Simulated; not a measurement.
# MgO (Fm-3m): V_O, q = 0, part 2 of 2

Wanted: the geometry of V_O at charge 0 in MgO (Fm-3m), and the states that it brings. We take a cell of 54 host atoms with 1 O taken out.

Plane-wave PAW DFT, r2SCAN; relaxation and single points of a defect supercell.

So far: The structure; Relaxing the atoms, r2SCAN.

## (3) Single point on the relaxed structure

Level of this step: plane-wave PAW DFT, r2SCAN; single point of a neutral defect supercell on the structure relaxed with r2SCAN; PAW set soft_1.

Defect states can disperse in a cell of this size, so the energy is taken again at a 2×2×2 shifted mesh, on the relaxed structure. This run also reports how far each state near the gap is spread.

The sampling is now a 2×2×2 shifted mesh.

The input, q0.point/input.yaml:

```yaml
crystal:
  checkpoint: "../q0.relax.run"
  host: checkpoint
basis:
  ecutwfc: 500
  xc_grid: 2
hamiltonian:
  xc: r2scan
  pseudopotentials: { kind: paw, paw: { folder: soft_1 } }
kpoints:
  mp_grid: { grid: [2, 2, 2], shift: [0.5, 0.5, 0.5] }
scf:
  occupations: { method: fermi_dirac, width: 0.01 }
  max_iter: 60
output:
  forces: true
  eigenvalues: true
  charged_corrections:
    epsilon: 3.24
    static_epsilon: 10.37
    defect_position: [0.5, 0.5, 0.5]
  eigenstates: { localisation: true }
  populations: true
  band_densities: [{ bands: [v1, v1] }, { bands: [c1, c1] }]
  write_density: true
  write_potential: true
  volumetric_format: npy
  elf: true
checkpoint:
  read: "../q0.relax.run"
  write: "../q0.point.run"
  compress: false
  write_wavefunctions: false
  write_every: 100000
```

Started as:

```console
dft run input.yaml --threads 4 --pin off --max-ram 7536MiB --backend cpu --events-out ev --progress --plain --runs-dir out
```

Numbers of over 12 decimals in the logs are rounded to 6 here.

The log of the run:

```text
[...]
crystal.checkpoint: the structure is that of <dir>, a `relax` run, at its step 4: its result, under r2scan at a charge of 0 e; 53 atoms read, 0 with a starting moment; crystal.structure_sha256 for this input is
[...]
Crystal: 53 atoms, lattice volume = 480.489 Å³
Basis set: ecut = 500 eV, 12051 PW (Γ), exchange–correlation on 144×144×144 points (8 copies of the dense FFT grid, shifted against one another)
Bands: 266, of which v1, the nominal top of the filled ones, is band 213 counted from 1 (212 counted from 0)
Symmetry: 1 space group operations
[...]
k-points: 4 of 8 (time reversal used)
[...]
SCF iter   6: F=-66880.699513 eV  HF=-66880.699513 eV  |F-HF|=5.81e-9  |Δ(HF+E_count)|=   3.82e-7  Δρ=4.73e-6  dr2=7.56e-8  dr2_τ=8.67e-9  ethr=2.35e-11  ⟨swp⟩=10.8  Hψ=7672  notcnv=0
SCF 1 converged in 6 iterations: F = -66880.699513 eV  dr2 = 7.56e-8
[...]
SCF converged after 6 iterations
Free energy (F): -66880.699513 eV
[...]
Internal energy: -66880.699513 eV  (E = F + TS)
E sigma→0 (E₀):  -66880.699513 eV
Fermi energy:    12.993448 eV
[...]
--- Forces (eV/Å), atoms counted from 1 ---
  atom   1  Mg     0.00431069     0.00323501     0.00668224
  atom   2  O     -0.00246661    -0.00203781     0.00846505
  [... 7 atoms left out ...]
  atom  10  O      0.00440900    -0.01438347    -0.00979780
  [... 1 atom left out ...]
  atom  12  O      0.00838141     0.00002332    -0.01269191
  [... 3 atoms left out ...]
  atom  16  O      0.01222711    -0.00915570    -0.00090785
  [... 11 atoms left out ...]
  atom  28  Mg    -0.00079211     0.01163150     0.06169430
  atom  29  O      0.02292945     0.01569537     0.00153733
  [... 2 atoms left out ...]
  atom  32  Mg     0.00879500     0.05282072     0.00913863
  [... 1 atom left out ...]
  atom  34  Mg    -0.07475336     0.00000620    -0.00644006
  [... 9 atoms left out ...]
  atom  44  Mg     0.06463662     0.00125128     0.00837868
  [... 1 atom left out ...]
  atom  46  Mg     0.00539865    -0.07315036    -0.00307332
  [... 3 atoms left out ...]
  atom  50  Mg    -0.01084063    -0.00616909    -0.06891309
  [... 3 atoms left out ...]
  max |Σ_I F_I| component: 5.37e-2 eV/Å
--- Band table (eV) ---
[...]
[... further k-points left out ...]
--- Löwdin populations: 53 sites ---
  site symbol       q [e]
     0     Mg      8.4306
     1      O      7.4344
  [... 7 atoms left out ...]
     9      O      7.4407
  [... 1 atom left out ...]
    11      O      7.4406
  [... 3 atoms left out ...]
    15      O      7.4406
  [... 11 atoms left out ...]
    27     Mg      8.5806
    28      O      7.4405
  [... 2 atoms left out ...]
    31     Mg      8.5809
  [... 1 atom left out ...]
    33     Mg      8.5796
  [... 9 atoms left out ...]
    43     Mg      8.5806
  [... 1 atom left out ...]
    45     Mg      8.5801
  [... 3 atoms left out ...]
    49     Mg      8.5803
  [... 3 atoms left out ...]
  spilling = 0.009523 (of n_electrons = 426.000000)
--- Band densities, each state counted as filled ---
  window                                       electrons  max residual (eV)  cut levels
  bands: [v1, v1]                               2.000000             3.2e-9           0
  bands: [c1, c1]                               2.000000             1.1e-4           0
```

Run time: 28 s. Hardware: 4 threads of Intel Xeon Platinum 8488C (Sapphire Rapids), shared host; peak memory 3.3 GiB.

In the SCF lines HF is the Harris–Foulkes energy and dr2 the Hartree energy of the density residual, in eV; the loop may stop once dr2 is under the threshold and the program's other checks hold. Hψ counts applications of the Hamiltonian.

Under r2SCAN at a 2×2×2 shifted mesh the largest force component on this structure is 0.07 eV/Å.

States next to the filling edge at the first k-point, on the run's own zero (eigenstates.tsv). The participation number counts the atoms that a state is spread over, of 53; bands count from 0.

```
spin  band  energy (eV)  occupation  participation  largest share on  share
both   207        7.575        2.00           27.2                O2   0.06
both   208        7.670        2.00           27.6                O2   0.06
both   209        7.670        2.00           27.6                O2   0.06
both   210        7.976        2.00           27.6                O4   0.05
both   211        7.976        2.00           27.6                O8   0.05
both   212       10.803        2.00           11.6              Mg32   0.12
both   213       14.938        0.00           51.0              Mg32   0.02
both   214       15.921        0.00           24.9              Mg44   0.07
both   215       16.127        0.00           14.5              Mg44   0.12
both   216       16.130        0.00           14.5              Mg28   0.13
both   217       17.043        0.00           50.6               O53   0.03
```

Under r2SCAN at the first k-point of a 2×2×2 shifted mesh, the highest filled state is spread over 12 of 53 atoms, and the lowest empty one, 4.13 eV above it, is spread over 51 of 53 atoms.

Löwdin populations of the atoms near the centre, and their excess over far atoms of the same element, which can also hold differences between inequivalent host sites (the log counts sites from 0):

```
atom  distance from the centre (Å)  electrons  excess
Mg28                          2.07      8.581   0.150
Mg34                          2.07      8.580   0.149
Mg32                          2.07      8.581   0.150
Mg46                          2.08      8.580   0.149
Mg50                          2.09      8.580   0.149
Mg44                          2.09      8.581   0.150
 O12                          2.92      7.441   0.004
 O16                          2.93      7.441   0.004
```

Smooth density of the highest filled band in the ac plane at fractional y = 0.500, through the centre, with atoms of O within 0.45 Å of it.

Values in Å⁻³, 13 rows by 16 columns, each cell a mean:
```
0.00 0.01 0.00 0.00 0.00 0.00 0.00 0.01 0.01 0.00 0.00 0.00 0.00 0.00 0.00 0.00
0.00 0.02 0.04 0.01 0.00 0.00 0.00 0.02 0.04 0.01 0.00 0.00 0.00 0.00 0.00 0.00
0.00 0.00 0.02 0.07 0.01 0.00 0.00 0.03 0.07 0.01 0.00 0.00 0.00 0.00 0.00 0.00
0.00 0.00 0.00 0.01 0.00 0.01 0.02 0.01 0.01 0.00 0.00 0.00 0.00 0.00 0.00 0.00
0.00 0.00 0.00 0.00 0.01 0.05 0.08 0.08 0.05 0.02 0.00 0.00 0.00 0.00 0.00 0.00
0.00 0.01 0.01 0.01 0.01 0.06 0.12 0.15 0.13 0.08 0.03 0.00 0.02 0.01 0.01 0.00
0.00 0.02 0.04 0.07 0.01 0.03 0.10 0.15 0.16 0.13 0.07 0.01 0.04 0.06 0.03 0.01
0.00 0.00 0.00 0.01 0.00 0.01 0.04 0.10 0.13 0.13 0.08 0.03 0.00 0.01 0.00 0.00
0.00 0.00 0.00 0.00 0.00 0.00 0.00 0.02 0.05 0.06 0.05 0.02 0.00 0.00 0.00 0.00
0.00 0.00 0.00 0.00 0.00 0.00 0.00 0.02 0.01 0.01 0.01 0.00 0.02 0.01 0.00 0.00
0.00 0.00 0.00 0.00 0.00 0.00 0.00 0.03 0.07 0.01 0.00 0.00 0.04 0.06 0.01 0.00
0.00 0.00 0.00 0.00 0.00 0.00 0.00 0.01 0.03 0.00 0.00 0.00 0.00 0.01 0.03 0.01
0.00 0.00 0.00 0.00 0.00 0.00 0.00 0.00 0.01 0.00 0.00 0.00 0.00 0.00 0.01 0.01
```
Columns run along a (8.8 Å), rows up along c (8.8 Å). Atoms in or near the plane, at fractional coordinates: O at (0.17, 0.17), O at (0.17, 0.50), O at (0.17, 0.83), O at (0.50, 0.16), O at (0.50, 0.83), O at (0.84, 0.16), O at (0.84, 0.50), O at (0.83, 0.83).

Smooth density of the lowest empty band in the ac plane at fractional y = 0.500, through the centre, with atoms of O within 0.45 Å of it.

Ten steps, logarithmic in the rise over the least value, from '0' (0.000 Å⁻³) to '9' (0.064 Å⁻³), each cell a mean:
```
6543333322122333321123456
5432213321133234320231345
4336741331467533320576234
4248984232389852321588613
3226995144258852232268731
3322563356533530133224421
3332113577764100233321001
3333346788876432222333222
2111356788877654321123333
2024236788876654420132333
3147744677765555531466333
3248973467654456652588623
3336874145654567764379732
3333552034555678876436521
3333210124456788887531101
3333322223346788887643222
2211233322124678876433333
2001123321011356763121233
2046631331257524542687323
3148862232379952431799623
4326873033258872232488623
5431552023334541133135434
5553110123432110233322345
6554322233333322233334455
```
Columns run along a (8.8 Å), rows up along c (8.8 Å). Atoms in or near the plane, at fractional coordinates: O at (0.17, 0.17), O at (0.17, 0.50), O at (0.17, 0.83), O at (0.50, 0.16), O at (0.50, 0.83), O at (0.84, 0.16), O at (0.84, 0.50), O at (0.83, 0.83).

Electrostatic potential energy in the ac plane at fractional y = 0.500, through the centre, with atoms of O within 0.45 Å of it. With pseudopotentials it is smooth inside the atoms' cores, unlike the true potential.

Ten even steps from '_' (-30 eV) to '@' (14 eV), each cell a mean:
```
@@@@@@@@@@@@@@@@@@@@@@@@@@@@@@@@@@@@@@@@@@@@@@@@@@
@@@@%%**%%@@@@@@@@@@%%####@@@@@@@@@@@@####%%@@@@@@
@@@@==..::**@@@@@@@@**::..==%%@@@@@@%%--..--##@@@@
@@@@++____..##@@@@@@##..____++@@@@@@%%--____--%%@@
@@@@%%--____++@@@@@@@@++____::%%@@@@@@##..__..##@@
@@@@@@%%++--**@@@@@@@@@@**--==%%@@@@@@@@##==--##@@
@@%%@@@@@@@@@@@@@@@@@@@@@@@@@@@@@@@@%%@@@@@@@@@@@@
@@@@@@@@@@@@@@@@@@@@@@@@@@@@@@@@@@@@@@@@@@@@@@@@@@
@@@@@@@@@@@@@@@@@@@@@@@@@@@@@@@@@@@@@@@@@@@@@@@@@@
@@@@%%**%%@@@@@@@@@@@@@@@@@@@@@@@@@@@@####%%@@@@@@
@@@@==..::**@@@@@@@@@@@@@@@@@@@@@@@@%%--..--##@@@@
@@@@++____..##@@@@@@@@@@@@@@@@@@@@@@%%--____--%%@@
@@@@%%--____==@@@@@@@@@@@@@@@@@@@@@@@@##..__..**@@
@@@@@@%%++--**@@@@@@@@@@@@@@@@@@@@@@@@@@##====##@@
@@%%@@@@@@%%@@@@@@@@@@@@@@@@@@@@@@@@@@@@@@@@%%@@@@
@@@@@@@@@@@@@@@@@@@@@@@@@@@@@@@@@@@@@@@@@@@@@@@@@@
@@@@@@@@@@@@@@@@@@@@@@@@@@@@@@@@@@@@@@@@@@@@@@@@@@
@@@@%%##%%@@@@%%@@@@%%##%%@@@@@@@@@@@@####@@@@@@@@
@@@@==....**@@@@@@@@**....==%%@@@@@@%%--..--%%@@@@
@@@@++____..##@@@@@@##..____++@@@@@@%%--____--%%@@
@@@@%%--____==@@@@@@@@++____::%%@@@@@@##::__..**@@
@@@@@@%%++--**@@@@@@@@@@**--==%%@@@@@@@@##====##@@
@@%%@@@@@@@@@@@@@@@@@@@@@@@@@@@@@@@@%%@@@@@@%%@@@@
@@@@@@@@@@@@@@@@@@@@@@@@@@@@@@@@@@@@@@@@@@@@@@@@@@
```
Columns run along a (8.8 Å; values clipped at the 3rd and 97th percentile), rows up along c (8.8 Å). Atoms in or near the plane, at fractional coordinates: O at (0.17, 0.17), O at (0.17, 0.50), O at (0.17, 0.83), O at (0.50, 0.16), O at (0.50, 0.83), O at (0.84, 0.16), O at (0.84, 0.50), O at (0.83, 0.83).

From the caveats of place-levels on the r2SCAN run of this state at a 2×2×2 shifted mesh, each cut to its opening words:

- charge 0: its alignment with the host at atomic sites is doubtful: the cell is too small to show whether the defect's potential has decayed: take a larger one

## (4) What came out

```
charge                                                                 : 0
total moment                                                           : none, the run has no spin polarisation
energy gained in the first finished relaxation of this state as set up : 0.83 eV, from the randomly displaced start
largest displacement from the ideal sites                              : 0.01 Å
atoms nearest to the centre                                            : Mg 2.07, Mg 2.07, Mg 2.07, Mg 2.08, Mg 2.09, Mg 2.09 Å
highest filled state at the first k-point                              : spread over 12 of 53 atoms
lowest empty state at the first k-point                                : 4.13 eV above it, spread over 51 of 53 atoms
```

In words: At charge 0 the cell relaxes by 0.83 eV from its start (a figure that depends in part on that start) in its first finished relaxation; after the last one (r2SCAN) atoms stand up to 0.01 Å from the ideal sites; at the first k-point the highest filled state is spread over 12 of 53 atoms and the lowest empty one lies 4.13 eV above it. place-levels (r2SCAN) holds charge 0 at 0 μB, and puts (+1/0) at 3.05 eV and (0/−1) at 6.19 eV (with band filling) above the valence top, with a gap of 6.15 eV. The energy fell by 0.829 eV from the randomly displaced start; against the sites as typed, Mg34 ends farthest off, by 0.01 Å, once the mean shift is taken out. What this leaves open: the images are only 8.8 Å apart; r2SCAN makes the gap too small and tends to spread out bound carriers.

[Logs are printed without paths, hosts, clocks, repeated set-up lines and the standing remarks that a program may print on its own settings, such as how far it seeks lower states.]

[Hosts, paths, dates, database ids (printed as entryN), source tags and the programs' standing remarks are cut or masked in the printed files.]

[A defect's name tells the site on which it was built; relaxed atoms can leave that site.]

[For some hosts the program warned that the k-mesh of the response run may be too coarse for force constants and the static dielectric constant; such warnings are not shown here.]
